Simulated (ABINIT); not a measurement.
## Excitons of AlAs (F-43m): kernels and approximations

Wanted: excitons and ε₂ of AlAs (F-43m), with cost.

Calculated with ABINIT 10.8.3; PBE and many-body steps on it, plane waves.

## Step 1: The structure

Symmetry: F-43m, No. 216, cubic system. The conventional cell has a = 5.661 Å, b = 5.661 Å, c = 5.661 Å, α = 90.00°, β = 90.00°, γ = 90.00°. Nearest to Al lie 4 As at 2.45 Å. Nearest to As lie 4 Al at 2.45 Å. Farther neighbours are not listed.

The cell and positions come from the Crystallography Open Database and are kept as given unless a step says otherwise.

## Step 2: Empty states on the mesh, 6×6×6 mesh, 110 bands

This step: ABINIT 10.8.3; DFT, PBE, plane waves, norm-conserving pseudopotentials.

The sums over transitions need many empty states on a uniform mesh; this step solves for them.

The input, run.abi:

```
acell 3*1.0 Angstrom
rprim 
  0.000000000000 2.830400000000 2.830400000000
  2.830400000000 0.000000000000 2.830400000000
  2.830400000000 2.830400000000 -0.000000000000
ntypat 2
znucl 13 33
natom 2
typat 1 2
xred 
  0.000000000000 0.000000000000 0.000000000000
  0.250000000000 0.250000000000 0.250000000000
pp_dirpath "pseudos"
pseudos "Al.upf, As.upf"
ecut 44
ngkpt 6 6 6
nshiftk 1
shiftk 0 0 0
kptopt 1
chksymbreak 0
iscf -2
irdden 1
istwfk *1
nband 110
nbdbuf 10
tolwfr 1e-09
nstep 60
prtvol 0
indata_prefix "in"
outdata_prefix "out"
tmpdata_prefix "tmp"
```

The run is started by

```bash
$ OMP_NUM_THREADS=1 mpirun -n 8 abinit run.abi > log
```

Numbers of over 12 decimals in the logs are rounded to 6 here.

Log:

```text
.Version 10.8.3 of ABINIT. v10.8.2 released Aug 2026.

 Symmetries : space group F-4 3 m (#216); Bravais cF (face-center cubic)
[... echo of the input left out ...]
== DATASET  1 ==================================================================
-   mpi_nproc: 8, omp_nthreads: 1 (-1 if OMP is not activated)

--- !DatasetInfo
iteration_state: {dtset: 1, }
dimensions: {natom: 2, nkpt: 16, mband: 110, nsppol: 1, nspinor: 1, nspden: 1, mpw: 4314, }
cutoff_energies: {ecut:  44.0, pawecutdg:  -1.0, }
[...]
3.01224    3.01224    3.06841    3.06841    3.06842    3.07459    3.12846    3.12846
   3.12846    3.15162    3.15162    3.15162    3.15481    3.15481    3.23591    3.23591
   3.23591    3.28029    3.28031    3.28036    3.32846    3.32964
 prteigrs : prtvol=0 or 1, do not print more k-points.

== END DATASET(S) ==============================================================
================================================================================

 -outvars: echo values of variables after computation  --------
            nband         110
             nkpt          16
          spgroup         216
 [... the other variables as echoed above ...]

 Calculation completed.
```

Elapsed: 33 s, on 8 MPI ranks of Arm Neoverse V1, shared host; peak memory 0.66 GiB; 4.4 min of CPU time.

Numbers from this step:

```yaml
gap: 1.436 eV
k_of_the_valence_top: 0, 0, 0
k_of_the_conduction_bottom: 0.5, 0.5, 0
least_direct_gap: 2.044 eV
k_points_computed: 16
lowest_point_of_the_top_converged_band_above_the_valence_top: 77.4382 eV
```

On this mesh the gap is 1.436 eV.

The density comes from a self-consistent run that is not shown.

## Step 3: Screening, 6×6×6 mesh, 100 bands, screening to 149.7 eV

The RPA dielectric matrix is built and inverted for each q.

This step: RPA screening on PBE, plane waves, norm-conserving pseudopotentials.

Changes to run.abi since step 2:

```diff
@@ -20,10 +20,11 @@
 chksymbreak 0
-iscf -2
-irdden 1
 istwfk *1
-nband 110
-nbdbuf 10
-tolwfr 1e-09
-nstep 60
-prtvol 0
+occopt 1
+irdwfk 1
+optdriver 3
+nband 100
+ecuteps 5.5
+inclvkb 2
+awtr 1
+symchi 1
 indata_prefix "in"
```

Log:

```text
.Version 10.8.3 of ABINIT. v10.8.2 released Aug 2026.

 Symmetries : space group F-4 3 m (#216); Bravais cF (face-center cubic)
[... echo of the input left out ...]
== DATASET  1 ==================================================================
-   mpi_nproc: 8, omp_nthreads: 1 (-1 if OMP is not activated)

--- !DatasetInfo
iteration_state: {dtset: 1, }
dimensions: {natom: 2, nkpt: 16, mband: 100, nsppol: 1, nspinor: 1, nspden: 1, mpw: 4314, }
cutoff_energies: {ecut:  44.0, pawecutdg:  -1.0, }
[...]
--------------------------------------------------------------------------------
[... chi0 elements left out ...]
 For q-point:  0.000010 0.000020 0.000030
  dielectric constant =  10.1334
  dielectric constant without local fields =  11.5042

  Average fulfillment of the sum rule on Im[epsilon] for q-point    1 :     40.52  [%]
[... wings left out ...]
  q-point number  2        q = ( 0.166667, 0.000000, 0.000000) [r.l.u.]
--------------------------------------------------------------------------------
[... chi0 elements left out ...]
  Average fulfillment of the sum rule on Im[epsilon] for q-point    2 :     46.58  [%]

 [... 14 further q-points ...]
```

Run time: 1.7 min. Hardware: 8 MPI ranks; peak memory 2.3 GiB; 13 min of CPU time.

Numbers from this step:

| Item | Value |
| --- | --- |
| ε∞ with local fields, on this mesh, along the program's q direction | 10.13 |
| the same without local fields | 11.50 |
| plasma frequency | 28.12 eV |
| plane waves in the screening matrix | 169 |

Local fields lower ε∞ by 12 %.

## Step 4: Self-energy, 6×6×6 mesh, 100 bands, screening to 149.7 eV

The self-energy is evaluated for the states that the input lists, and the levels follow from it, in one-shot runs by the linearised quasiparticle equation.

This step: G0W0 on PBE, plane waves, norm-conserving pseudopotentials.

Changes to run.abi since step 3:

```diff
@@ -23,8 +23,17 @@
 irdwfk 1
-optdriver 3
+optdriver 4
 nband 100
+gwcalctyp 0
+ecutsigx 44
+symsigma 1
+nkptgw 2
+kptgw 
+  0.0000000000 0.0000000000 0.0000000000
+  0.5000000000 0.5000000000 0.0000000000
+bdgw 
+  11 17
+  12 15
 ecuteps 5.5
-inclvkb 2
-awtr 1
-symchi 1
+irdscr 1
+ppmodel 1
 indata_prefix "in"
```

Log:

```text
.Version 10.8.3 of ABINIT. v10.8.2 released Aug 2026.

 Symmetries : space group F-4 3 m (#216); Bravais cF (face-center cubic)
[... echo of the input left out ...]
== DATASET  1 ==================================================================
-   mpi_nproc: 8, omp_nthreads: 1 (-1 if OMP is not activated)

--- !DatasetInfo
iteration_state: {dtset: 1, }
dimensions: {natom: 2, nkpt: 16, mband: 100, nsppol: 1, nspinor: 1, nspden: 1, mpw: 4314, }
cutoff_energies: {ecut:  44.0, pawecutdg:  -1.0, }
[...]
Band     E0 <VxcDFT>   SigX SigC(E0)      Z dSigC/dE  Sig(E)    E-E0       E
[...]
14   5.870  -8.455  -4.893  -3.626   0.802  -0.247  -8.506  -0.051   5.819
       15   6.735  -9.162  -5.383  -3.682   0.799  -0.252  -9.084   0.077   6.812

== END DATASET(S) ==============================================================
================================================================================

 -outvars: echo values of variables after computation  --------
           etotal      0.0000000000E+00
            nband         100
             nkpt          16
          spgroup         216
 [... the other variables as echoed above ...]

 Calculation completed.
```

It took 8.9 s on 8 MPI ranks; peak memory 1.9 GiB.

This step gave:

```yaml
g0w0_gap_on_the_points_computed: 1.914 eV
starting_gap_on_the_mesh: 1.436 eV
k_of_the_valence_top: 0, 0, 0
k_of_the_conduction_bottom: 0.5, 0.5, 0
least_direct_g0w0_gap_on_the_computed_points: 2.778 eV
```

The gap on the mesh goes from 1.44 eV to 1.91 eV, a correction of +0.48 eV.

The gap opens by 0.478 eV; the next steps shift the empty bands rigidly by 0.478 eV. The least direct G0W0 gap is 2.778 eV, so this shift leaves the direct transitions −0.26 eV off.

## Step 5: Excitons

Optical absorption needs the electron-hole interaction, solved here in a basis of vertical transitions on the mesh.

This step: Bethe-Salpeter equation on PBE with a scissors shift, plane waves, norm-conserving pseudopotentials.

Changes to run.abi since step 4:

```diff
@@ -23,17 +23,17 @@
 irdwfk 1
-optdriver 4
-nband 100
-gwcalctyp 0
-ecutsigx 44
-symsigma 1
-nkptgw 2
-kptgw 
-  0.0000000000 0.0000000000 0.0000000000
-  0.5000000000 0.5000000000 0.0000000000
-bdgw 
-  11 17
-  12 15
-ecuteps 5.5
+optdriver 99
+bs_calctype 1
+mbpt_sciss 0.478 eV
+bs_loband 11
+nband 16
+bs_exchange_term 1
+bs_coulomb_term 11
+bs_coupling 0
+bs_algorithm 1
+bs_freq_mesh 0 9 0.05 eV
+zcut 0.15 eV
+ecuteps 4
+ecutwfn 22
+inclvkb 2
 irdscr 1
-ppmodel 1
 indata_prefix "in"
```

Log:

```text
.Version 10.8.3 of ABINIT. v10.8.2 released Aug 2026.

 Symmetries : space group F-4 3 m (#216); Bravais cF (face-center cubic)
[... echo of the input left out ...]
== DATASET  1 ==================================================================
-   mpi_nproc: 8, omp_nthreads: 1 (-1 if OMP is not activated)

--- !DatasetInfo
iteration_state: {dtset: 1, }
dimensions: {natom: 2, nkpt: 16, mband: 16, nsppol: 1, nspinor: 1, nspden: 1, mpw: 1527, }
cutoff_energies: {ecut:  22.0, pawecutdg:  -1.0, }
electrons: {nelect:   2.60000000E+01, charge:   0.00000000E+00, occopt:   1.00000000E+00, tsmear:   1.00000000E-02, }

 Exciton: Calculation of dielectric properties by solving the Bethe-Salpeter equation
 in frequency domain and reciprocal space on a transitions basis set.
 Based on a program developed by L. Reining, V. Olevano, F. Sottile,
 S. Albrecht, and G. Onida. Incorporated in ABINIT by M. Giantomassi.

.Using double precision arithmetic ; gwpc =  8

[... cell and pseudopotentials left out ...]
--------------------------------------------------------------------------------

 ==== K-mesh for the wavefunctions ====
 Number of points in the irreducible wedge :    16
[... list of points left out ...]
 Together with 24 symmetry operations and time-reversal symmetry
 yields   216 points in the full Brillouin Zone.

 ==== Q-mesh for the screening function ====
 Number of points in the irreducible wedge :    16
[... list of points left out ...]
 Together with 24 symmetry operations and time-reversal symmetry
 yields   216 points in the full Brillouin Zone.

 vcoul_init : cutoff-mode = AUXILIARY_FUNCTION
 q-points for optical limit:   1
     1)      0.000010    0.000020    0.000030
 setmesh: FFT mesh size selected  =    24x   24x   24
          total number of points  =        13824

 ==== Fundamental parameters for the solution of the Bethe-Salpeter equation: ====
 Algorithm: Direct diagonalization.
 Dimension of the v, W matrices,  npweps  = 113
 Cutoff for the wavefunctions,    npwwfn  = 1459
 Number of k-points in the IBZ,   nkibz   = 16
 Highest empty band included,     nband   = 16
 === Spin UP ===
 Number of resonant transitions          1944
 Lowest occupied state                   11
 Highest occupied state                  13
 Lowest unoccupied state                 14
 Highest unoccupied state                16
 Minimum frequency [eV]           Emin    =   0.00
 Maximum frequency [eV]           Emax    =   9.00
 Frequency step [eV]              dE      =   0.05
 Lorentzian broadening [eV]       eta     =   0.15
 RPA L0 with KS energies and KS wavefunctions
 Scissors operator energy [eV] =          0.48
 Local fields effects (v term) included
 Excitonic effects (W term) included
 Full W_GG' included
 W is read from an external SCR file
 Resonant-only calculation (Hermitian case)

 Calculating epsilon_Macro(q-->0,w), along the following directions:
 q = (  0.982961  0.000000  0.000000) [r.l.u.]
 q = (  0.000000  0.982961  0.000000) [r.l.u.]
 q = (  0.000000  0.000000  0.982961) [r.l.u.]
 q = (  0.000000  0.851269  0.851269) [r.l.u.]
 q = (  0.851269  0.000000  0.851269) [r.l.u.]
 q = (  0.851269  0.851269  0.000000) [r.l.u.]
 Number of electrons calculated from density =   25.6673; Expected =   26.0000
 average of density, n =  0.083871
 r_s =    1.4172
 omega_plasma =   27.9358 [eV]

. Writing resonant excitonic Hamiltonian on file out_BSR; file size=   0.03 [Gb].
 Direct diagonalization of the resonant excitonic Hamiltonian, Matrix size= 1944
. Using LAPACK sequential version.
 Excitonic eigenvalues in eV up to n=   32
   2.33279   2.33317   2.33377   3.20976   3.21705   3.21715   3.23174   3.23482
   3.23488   3.25622   3.25684   3.29028   3.29060   3.31058   3.31767   3.31786
   3.32237   3.32337   3.32355   3.32379   3.32398   3.32413   3.32435   3.32453
   3.32480   3.32521   3.32530   3.37179   3.37191   3.37200   3.38579   3.38590

 First excitonic eigenvalue=    2.33 [eV]
 Last  excitonic eigenvalue=   16.05 [eV]

 GW  direct gap       2.52  0.00 [eV]
 EXC direct gap       2.33  0.00 [eV]
 EXC binding energy   0.19  0.00 [eV]

 Excitonic eigenvalues up to the GW energy gap [eV]
  1 (  2.33  0.00)
  2 (  2.33  0.00)
  3 (  2.33  0.00)

 Macroscopic dielectric function:
 omega [eV] <KS_RPA_nlf>  <GW_RPA_nlf>  <BSE>
   0.0000  11.1675   0.0000  10.0565   0.0000  11.0341   0.0000
   0.0500  11.1694   0.0113  10.0577   0.0075  11.0359   0.0107
   0.1000  11.1750   0.0226  10.0614   0.0150  11.0412   0.0215
   0.1500  11.1843   0.0339  10.0677   0.0226  11.0501   0.0323
   0.2000  11.1974   0.0454  10.0764   0.0302  11.0626   0.0432
   0.2500  11.2143   0.0571  10.0877   0.0379  11.0786   0.0542
   0.3000  11.2351   0.0689  10.1015   0.0456  11.0984   0.0654
   0.3500  11.2598   0.0809  10.1179   0.0535  11.1218   0.0767
   0.4000  11.2885   0.0932  10.1369   0.0614  11.1491   0.0883
   0.4500  11.3213   0.1059  10.1586   0.0696  11.1802   0.1002

 Writing KS-RPA macroscopic dielectric function without local fields to file: out_RPA_NLF_MDF
 Writing GW-RPA macroscopic dielectric function without local fields to file: out_GW_NLF_MDF
 Writing EXC Macroscopic dielectric function to file: out_EXC_MDF

== END DATASET(S) ==============================================================
================================================================================

 -outvars: echo values of variables after computation  --------
           etotal      0.0000000000E+00
            nband          16
             nkpt          16
          spgroup         216
 [... the other variables as echoed above ...]

 Calculation completed.
```

It took 86 s on 8 MPI ranks; peak memory 0.82 GiB; 12 min of CPU time.

Numbers from this step:

```
direct gap of the transition levels                            : 2.522 eV
transitions in the window                                      : 1944
first strong exciton (over a fiftieth of the strongest listed) : 2.333 eV
lowest state                                                   : 2.333 eV
binding of the lowest state below the direct gap               : 0.1897 eV
Coulomb term of one mesh cell                                  : 0.1886 eV
```

The binding is 1.0 times the screened Coulomb term of one mesh cell (0.19 eV), so it is not shown settled.

The lowest state lies at 2.333 eV, 0.190 eV under the direct gap.

Lines within 3 meV are set at the lowest of them, and the highest group, which the list may cut short, is left out. Lines of the exciton spectrum (strongest = 100):

```csv
position (eV),lines merged,"oscillator strength, relative"
2.333,3,38
3.210,1,65
3.217,2,100
3.232,1,0.0
3.235,2,1.0
3.256,2,11
3.290,2,30
3.311,1,12
```

The ε₂ has structure finer than the step of the table below, so its rows give means over 0.5 eV, whole bins alone (the curve runs from 0 to 9 eV). Peaks (eV: height): BSE 3.25: 33.8, 4.25: 40.0; no electron-hole interaction 3.50: 24.4, 4.65: 43.6; Kohn-Sham, no shift 3.05: 24.7, 4.15: 43.6.

Mean over the three Cartesian directions of q; broadening 0.15 eV; transition window only. Limits: finite bands, cutoff and mesh; no spin-orbit coupling; exciton not shown settled in the k mesh. ε₂ against photon energy; means over each step:

```csv
photon energy (eV),BSE,no electron-hole interaction,"Kohn-Sham, no shift"
0.5,0.114,0.0786,0.121
1.0,0.269,0.178,0.294
1.5,0.575,0.341,0.744
2.0,2.15,0.815,3.20
2.5,4.93,3.27,3.37
3.0,15.3,3.58,16.7
3.5,15.5,16.8,9.32
4.0,21.3,9.51,32.1
4.5,26.2,33.2,19.0
5.0,7.23,17.7,8.30
5.5,5.63,8.18,8.34
6.0,5.89,8.34,7.28
6.5,5.59,7.30,7.43
7.0,6.17,7.44,6.96
7.5,5.56,6.84,2.53
8.0,2.35,2.44,1.78
8.5,1.80,1.74,0.917
```

## Step 6: Triplet (no exchange term)

Changes to run.abi since step 5:

```diff
@@ -28,3 +28,3 @@
 nband 16
-bs_exchange_term 1
+bs_exchange_term 0
 bs_coulomb_term 11
@@ -32,3 +32,3 @@
 bs_algorithm 1
-bs_freq_mesh 0 9 0.05 eV
+bs_freq_mesh 0 7 0.05 eV
 zcut 0.15 eV
```

Log:

```text
.Version 10.8.3 of ABINIT. v10.8.2 released Aug 2026.

 Symmetries : space group F-4 3 m (#216); Bravais cF (face-center cubic)
[... echo of the input left out ...]
== DATASET  1 ==================================================================
-   mpi_nproc: 8, omp_nthreads: 1 (-1 if OMP is not activated)

--- !DatasetInfo
iteration_state: {dtset: 1, }
dimensions: {natom: 2, nkpt: 16, mband: 16, nsppol: 1, nspinor: 1, nspden: 1, mpw: 1527, }
cutoff_energies: {ecut:  22.0, pawecutdg:  -1.0, }
electrons: {nelect:   2.60000000E+01, charge:   0.00000000E+00, occopt:   1.00000000E+00, tsmear:   1.00000000E-02, }

 Exciton: Calculation of dielectric properties by solving the Bethe-Salpeter equation
 in frequency domain and reciprocal space on a transitions basis set.
 Based on a program developed by L. Reining, V. Olevano, F. Sottile,
 S. Albrecht, and G. Onida. Incorporated in ABINIT by M. Giantomassi.

.Using double precision arithmetic ; gwpc =  8

[... cell and pseudopotentials left out ...]
--------------------------------------------------------------------------------

 ==== K-mesh for the wavefunctions ====
 Number of points in the irreducible wedge :    16
[... list of points left out ...]
 Together with 24 symmetry operations and time-reversal symmetry
 yields   216 points in the full Brillouin Zone.

 ==== Q-mesh for the screening function ====
 Number of points in the irreducible wedge :    16
[... list of points left out ...]
 Together with 24 symmetry operations and time-reversal symmetry
 yields   216 points in the full Brillouin Zone.

 vcoul_init : cutoff-mode = AUXILIARY_FUNCTION
 q-points for optical limit:   1
     1)      0.000010    0.000020    0.000030
 setmesh: FFT mesh size selected  =    24x   24x   24
[...]
q = (  0.851269  0.851269  0.000000) [r.l.u.]
 Number of electrons calculated from density =   25.6673; Expected =   26.0000
 average of density, n =  0.083871
 r_s =    1.4172
 omega_plasma =   27.9358 [eV]

. Writing resonant excitonic Hamiltonian on file out_BSR; file size=   0.03 [Gb].
 Direct diagonalization of the resonant excitonic Hamiltonian, Matrix size= 1944
. Using LAPACK sequential version.
 Excitonic eigenvalues in eV up to n=   32
   2.32514   2.32549   2.32613   3.17019   3.18260   3.18277   3.22232   3.22522
   3.22537   3.24949   3.25003   3.28053   3.28088   3.30460   3.31341   3.31356
   3.31964   3.32054   3.32056   3.32279   3.32298   3.32322   3.32404   3.32420
   3.32432   3.32464   3.32474   3.37014   3.37023   3.37032   3.38477   3.38488

 First excitonic eigenvalue=    2.33 [eV]
 Last  excitonic eigenvalue=   16.04 [eV]

 GW  direct gap       2.52  0.00 [eV]
 EXC direct gap       2.33  0.00 [eV]
 EXC binding energy   0.20  0.00 [eV]

 Excitonic eigenvalues up to the GW energy gap [eV]
  1 (  2.33  0.00)
  2 (  2.33  0.00)
  3 (  2.33  0.00)

 Macroscopic dielectric function:
 omega [eV] <KS_RPA_nlf>  <GW_RPA_nlf>  <BSE>
   0.0000  11.1675   0.0000  10.0565   0.0000  11.8019   0.0000
   0.0500  11.1694   0.0113  10.0577   0.0075  11.8039   0.0125
   0.1000  11.1750   0.0226  10.0614   0.0150  11.8101   0.0250
[...]
0.4000  11.2885   0.0932  10.1369   0.0614  11.9361   0.1032
   0.4500  11.3213   0.1059  10.1586   0.0696  11.9724   0.1170

 Writing KS-RPA macroscopic dielectric function without local fields to file: out_RPA_NLF_MDF
 Writing GW-RPA macroscopic dielectric function without local fields to file: out_GW_NLF_MDF
 Writing EXC Macroscopic dielectric function to file: out_EXC_MDF

== END DATASET(S) ==============================================================
================================================================================

 -outvars: echo values of variables after computation  --------
           etotal      0.0000000000E+00
            nband          16
             nkpt          16
          spgroup         216
 [... the other variables as echoed above ...]

 Calculation completed.
```

Elapsed: 86 s, on 8 MPI ranks; peak memory 0.82 GiB; 11 min of CPU time.

The lowest triplet lies at 2.325 eV; without spin-orbit coupling triplets are dark, so no spectrum is read.

[end of part 1 of 3]

[Paths, hosts, dates, memory and timing lines, banners, echoed tables and standing remarks are left out of the program output.]

[Logs are printed without paths, hosts, clocks, repeated set-up lines and the standing remarks that a program may print on its own settings, such as how far it seeks lower states.]

[Runs of the session that timed out or met a known fault of the program may be left out.]

[Hosts, paths, dates, database ids (printed as entryN), source tags and the programs' standing remarks are cut or masked in the printed files.]

[G0W0 gaps are taken among the corrected bands and points alone; a level outside them can change the order at an edge.]

[Where the unnamed code stands beside ABINIT at settings called matched, ABINIT's density can come from a denser mesh and the files from another edition; pairs whose starting gaps differed by over 0.03 eV were left out, so agreement reads better than it is.]
